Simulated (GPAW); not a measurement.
**Mg2Si (Fm-3m): G0W0 with GPAW, start to end**

Aim: the G0W0 gap of Mg2Si (Fm-3m) on PBE, step by step.

Calculated with GPAW 26.7.0; PBE and many-body steps on it, plane waves.

Most raw output is cut from this account.

## 1. Set-up

Symmetry: Fm-3m, No. 225, cubic system. Conventional cell: a = 6.350 Å, b = 6.350 Å, c = 6.350 Å, α = 90.00°, β = 90.00°, γ = 90.00°. Mg has 4 Si at 2.75 Å nearest. Si has 8 Mg at 2.75 Å nearest. Farther neighbours are not listed.

The cell and positions come from the Crystallography Open Database and are kept as given unless a step says otherwise.

## 2. Ground state

This step: GPAW 26.7.0; DFT, PBE, plane waves, PAW.

The ground-state density comes first.

Input file run.py:

```python
import json
import numpy as np
from gpaw.mpi import world
from ase import Atoms
from gpaw import GPAW, PW, FermiDirac

atoms = Atoms(['Mg', 'Mg', 'Si'],
    cell=[[0.0000000000, 3.1750000000, 3.1750000000],
      [3.1750000000, 0.0000000000, 3.1750000000],
      [3.1750000000, 3.1750000000, 0.0000000000]],
    scaled_positions=[[0.2500000000, 0.2500000000, 0.2500000000],
      [0.7500000000, 0.7500000000, 0.7500000000],
      [0.0000000000, 0.0000000000, 0.0000000000]],
    pbc=(True, True, True))
calc = GPAW(mode=PW(450),
    xc='PBE',
    kpts={'size': (6, 6, 6), 'gamma': True},
    occupations=FermiDirac(0.001),
    nbands=-7,
    convergence={'density': 1e-6, 'bands': -3},
    maxiter=100,
    txt='gs.txt')
atoms.calc = calc
res = {'energy': atoms.get_potential_energy()}
kpts = calc.get_ibz_k_points()
res['kpts'] = kpts
res['eigenvalues'] = [calc.get_eigenvalues(kpt=k) for k in range(len(kpts))]
res['n_electrons'] = calc.get_number_of_electrons()
calc.write('gs.gpw')

if world.rank == 0:
    with open('result.json', 'w') as f:
        json.dump(res, f, default=lambda x: x.tolist())
```

Run with:

```
mpirun -n 8 gpaw python run.py
```

The job ended after 7 s (8 MPI ranks of Intel Xeon Platinum 8259CL at 2.50GHz (Skylake/Cascade Lake), shared host; peak memory 1.3 GiB).

Numbers from this step:

```yaml
total_energy: -9.072 eV
gap: 0.2040 eV
k_of_the_valence_top: 0, 0, 0
k_of_the_conduction_bottom: 0.5, 0.5, 0
least_direct_gap: 1.883 eV
```

The gap is indirect, with the least direct gap 1.68 eV higher.

## 3. Bands along the symmetry lines

The cheap functional maps the bands first; the places of the edges decide which points the dearer methods must see.

Input file run.py:

```python
import json
import numpy as np
from gpaw.mpi import world
from gpaw import GPAW

path = [[0.000000, 0.000000, 0.000000],
    [0.062500, 0.000000, 0.062500],
    [0.125000, 0.000000, 0.125000],
    [0.187500, 0.000000, 0.187500],
    [0.250000, 0.000000, 0.250000],
    [0.312500, 0.000000, 0.312500],
    [0.375000, 0.000000, 0.375000],
    [0.437500, 0.000000, 0.437500],
    [0.500000, 0.000000, 0.500000],
    [0.515625, 0.031250, 0.515625],
    [0.531250, 0.062500, 0.531250],
    [0.546875, 0.093750, 0.546875],
    [0.562500, 0.125000, 0.562500],
    [0.578125, 0.156250, 0.578125],
    [0.593750, 0.187500, 0.593750],
    [0.609375, 0.218750, 0.609375],
    [0.625000, 0.250000, 0.625000],
    [0.375000, 0.375000, 0.750000],
    [0.328125, 0.328125, 0.656250],
    [0.281250, 0.281250, 0.562500],
    [0.234375, 0.234375, 0.468750],
    [0.187500, 0.187500, 0.375000],
    [0.140625, 0.140625, 0.281250],
    [0.093750, 0.093750, 0.187500],
    [0.046875, 0.046875, 0.093750],
    [0.000000, 0.000000, 0.000000],
    [0.062500, 0.062500, 0.062500],
    [0.125000, 0.125000, 0.125000],
    [0.187500, 0.187500, 0.187500],
    [0.250000, 0.250000, 0.250000],
    [0.312500, 0.312500, 0.312500],
    [0.375000, 0.375000, 0.375000],
    [0.437500, 0.437500, 0.437500],
    [0.500000, 0.500000, 0.500000],
    [0.500000, 0.468750, 0.531250],
    [0.500000, 0.437500, 0.562500],
    [0.500000, 0.406250, 0.593750],
    [0.500000, 0.375000, 0.625000],
    [0.500000, 0.343750, 0.656250],
    [0.500000, 0.312500, 0.687500],
    [0.500000, 0.281250, 0.718750],
    [0.500000, 0.250000, 0.750000],
    [0.500000, 0.218750, 0.718750],
    [0.500000, 0.187500, 0.687500],
    [0.500000, 0.156250, 0.656250],
    [0.500000, 0.125000, 0.625000],
    [0.500000, 0.093750, 0.593750],
    [0.500000, 0.062500, 0.562500],
    [0.500000, 0.031250, 0.531250],
    [0.500000, 0.000000, 0.500000]]
calc = GPAW('gs.gpw').fixed_density(kpts=path,
    symmetry='off',
    nbands=22,
    convergence={'bands': 18},
    txt='bands.txt')
res = {}
kpts = calc.get_ibz_k_points()
res['kpts'] = kpts
res['eigenvalues'] = [calc.get_eigenvalues(kpt=k) for k in range(len(kpts))]
res['n_electrons'] = calc.get_number_of_electrons()

if world.rank == 0:
    with open('result.json', 'w') as f:
        json.dump(res, f, default=lambda x: x.tolist())
```

Run with:

```
mpirun -n 8 gpaw python run.py
```

Elapsed: 8.8 s, on 8 MPI ranks; peak memory 1.4 GiB; 68 s of CPU time.

Numbers from this step:

| Item | Value |
| --- | --- |
| gap | 0.2040 eV |
| k of the valence top | 0, 0, 0 |
| k of the conduction bottom | 0.5, 0, 0.5 |
| least direct gap | 1.883 eV |

The gap is 0.204 eV, as in the run before at this level.

Electronic bands along the path, in eV, zero at the top of the highest filled band:

| point | band 9 | band 10 | band 11 | band 12 | band 13 | band 14 | band 15 | band 16 |
| --- | --- | --- | --- | --- | --- | --- | --- | --- |
| Γ | -9.11 | 0.00 | 0.00 | 0.00 | 1.88 | 2.57 | 2.57 | 2.57 |
| halfway | -8.38 | -2.42 | -1.25 | -1.25 | 1.22 | 1.79 | 4.80 | 4.80 |
| X | -7.12 | -4.43 | -1.94 | -1.94 | 0.20 | 0.41 | 7.94 | 7.94 |
| halfway | -7.11 | -4.32 | -2.59 | -1.86 | 0.39 | 1.27 | 7.04 | 7.30 |
| U | -7.14 | -4.01 | -3.44 | -1.62 | 0.70 | 2.98 | 5.85 | 6.09 |
| jump to K | -7.14 | -4.01 | -3.44 | -1.62 | 0.70 | 2.98 | 5.85 | 6.09 |
| halfway | -8.32 | -2.90 | -1.96 | -0.39 | 2.38 | 3.39 | 3.46 | 3.79 |
| Γ | -9.11 | 0.00 | 0.00 | 0.00 | 1.88 | 2.57 | 2.57 | 2.57 |
| halfway | -8.57 | -2.79 | -0.43 | -0.43 | 1.67 | 3.02 | 3.02 | 4.84 |
| L | -7.68 | -4.76 | -0.70 | -0.70 | 1.27 | 2.55 | 2.55 | 5.02 |
| halfway | -7.42 | -4.37 | -2.49 | -1.47 | 2.16 | 2.40 | 4.51 | 5.06 |
| W | -7.07 | -3.60 | -3.60 | -2.65 | 2.67 | 3.57 | 3.57 | 3.91 |
| halfway | -7.10 | -4.22 | -2.65 | -2.36 | 1.17 | 1.50 | 5.87 | 6.02 |
| X | -7.12 | -4.43 | -1.94 | -1.94 | 0.20 | 0.41 | 7.94 | 7.94 |

## 4. Empty states on the mesh, 4×4×4 mesh, 765 bands

The sums over transitions need many empty states on a uniform mesh; this step solves for them.

Input file run.py:

```python
import json
import numpy as np
from gpaw.mpi import world
from gpaw import GPAW

calc = GPAW('gs.gpw').fixed_density(kpts={'size': (4, 4, 4), 'gamma': True},
    parallel={'domain': 1, 'band': 1},
    txt='nscf.txt')
calc.diagonalize_full_hamiltonian(nbands=765)
calc.write('full.gpw', mode='all')
res = {}
kpts = calc.get_ibz_k_points()
res['kpts'] = kpts
res['eigenvalues'] = [calc.get_eigenvalues(kpt=k) for k in range(len(kpts))]
res['n_electrons'] = calc.get_number_of_electrons()

if world.rank == 0:
    with open('result.json', 'w') as f:
        json.dump(res, f, default=lambda x: x.tolist())
```

Run with:

```
mpirun -n 8 gpaw python run.py
```

Wall time 9.2 s (8 MPI ranks); peak memory 2.4 GiB; 72 s of CPU time.

Numbers from this step:

- gap: 0.2040 eV
- k of the valence top: 0, 0, 0
- k of the conduction bottom: 0.5, 0.5, 0
- least direct gap: 1.883 eV
- k points computed: 8
- lowest point of the top converged band, above the valence top: 289.1698 eV

On this mesh the gap is 0.204 eV.

## 5. Screening and self-energy, 4×4×4 mesh, 351 bands, screening to 180 eV

G0W0 replaces the xc potential by the self-energy, built once from these orbitals. Only a window of levels is corrected, while the sums run over the empty bands that the input names.

This step: G0W0 on PBE, plane waves, PAW.

Input file run.py:

```python
import json
import numpy as np
from gpaw.mpi import world
from gpaw.response.g0w0 import G0W0

gw = G0W0('full.gpw',
    filename='gw',
    kpts=[0, 5],
    bands=(10, 14),
    ecut=180,
    nbands=351,
    integrate_gamma='WS',
    ppa=True)
gw.calculate()
res = {mode: {k: v for k, v in r.items() if k != 'sigma_eskwn'}
       for mode, r in gw.all_results.items()}

if world.rank == 0:
    with open('result.json', 'w') as f:
        json.dump(res, f, default=lambda x: x.tolist())
```

Run with:

```
mpirun -n 8 gpaw python run.py
```

Wall time 3.3 min (8 MPI ranks); peak memory 3.2 GiB; 26 min of CPU time.

This step gave:

```yaml
g0w0_gap_on_the_points_computed: 0.6145 eV
least_direct_g0w0_gap_on_the_computed_points: 2.412 eV
z_at_the_valence_top: 0.7566
z_at_the_conduction_bottom: 0.7789
starting_gap_on_the_mesh: 0.2040 eV
k_of_the_valence_top: 0, 0, 0
k_of_the_conduction_bottom: 0.5, 0.5, 0
```

The gap on the mesh goes from 0.20 eV to 0.61 eV, a correction of +0.41 eV.

Limits: finite bands, cutoff and mesh; coarse k mesh. v1 is the top filled band, c1 the lowest empty one. The levels before and after the correction (eV, zero at the valence-band top of each column):

|  | conduction bottom | valence top |
| --- | --- | --- |
| Kohn-Sham | 0.20 | 0.00 |
| G0W0 | 0.61 | 0.00 |

|  | level | energy (eV) |
| --- | --- | --- |
| Kohn-Sham | Γ v2-v1 | 0.000 |
| Kohn-Sham | Γ c1 | 1.883 |
| Kohn-Sham | Γ c2 | 2.568 |
| Kohn-Sham | (0.5 0.5 0) v2-v1 | -1.943 |
| Kohn-Sham | (0.5 0.5 0) c1 | 0.204 |
| Kohn-Sham | (0.5 0.5 0) c2 | 0.415 |
| G0W0 | Γ v2-v1 | 0.000 |
| G0W0 | Γ c1 | 2.412 |
| G0W0 | Γ c2 | 3.148 |
| G0W0 | (0.5 0.5 0) v2-v1 | -1.992 |
| G0W0 | (0.5 0.5 0) c1 | 0.615 |
| G0W0 | (0.5 0.5 0) c2 | 0.975 |

## 6. Where the time went

Times are wall times on 8 MPI ranks of Intel Xeon Platinum 8259CL at 2.50GHz (Skylake/Cascade Lake), shared host, good to a factor of about two.

| step | time | share | memory (GiB) |
| --- | --- | --- | --- |
| ground state | 7 s | 3 % | 1.3 |
| bands along the symmetry lines | 8.8 s | 4 % | 1.4 |
| empty states on the mesh | 9.2 s | 4 % | 2.4 |
| screening and self-energy | 3.3 min | 89 % | 3.2 |

## 7. Results

```
PBE gap              : 0.20 eV, indirect
G0W0 gap on the mesh : 0.61 eV
GW settings          : 4×4×4 mesh, 351 bands, screening to 180 eV, Godby-Needs plasmon pole
known limits         : not at the basis limit; coarse k mesh
```

**Reading.** G0W0 moves the gap on the mesh from 0.20 eV to 0.61 eV (+0.41 eV), with Z of 0.76 and 0.78 at the edges. Only 2 of the mesh's irreducible points were corrected, so a valley elsewhere could overtake. The dearest step here is «screening and self-energy». Bands and cutoff are finite, so the gap is not at the basis limit. The miss can reach some tenths of an eV and take either sign; the mesh is an error of its own. These stock PAW sets were not made for GW. In the G0W0 run levels were corrected at 2 k points alone, so a gap called «on the mesh» is the least over those, and an edge elsewhere would be missed. The 4×4×4 mesh is coarse for this cell, which bears on the long-range parts of exchange and screening.

[Paths, hosts, dates, memory and timing lines, banners, echoed tables and standing remarks are left out of the program output.]

[Logs are printed without paths, hosts, clocks, repeated set-up lines and the standing remarks that a program may print on its own settings, such as how far it seeks lower states.]

[Runs of the session that timed out or met a known fault of the program may be left out.]

[Hosts, paths, dates, database ids (printed as entryN), source tags and the programs' standing remarks are cut or masked in the printed files.]
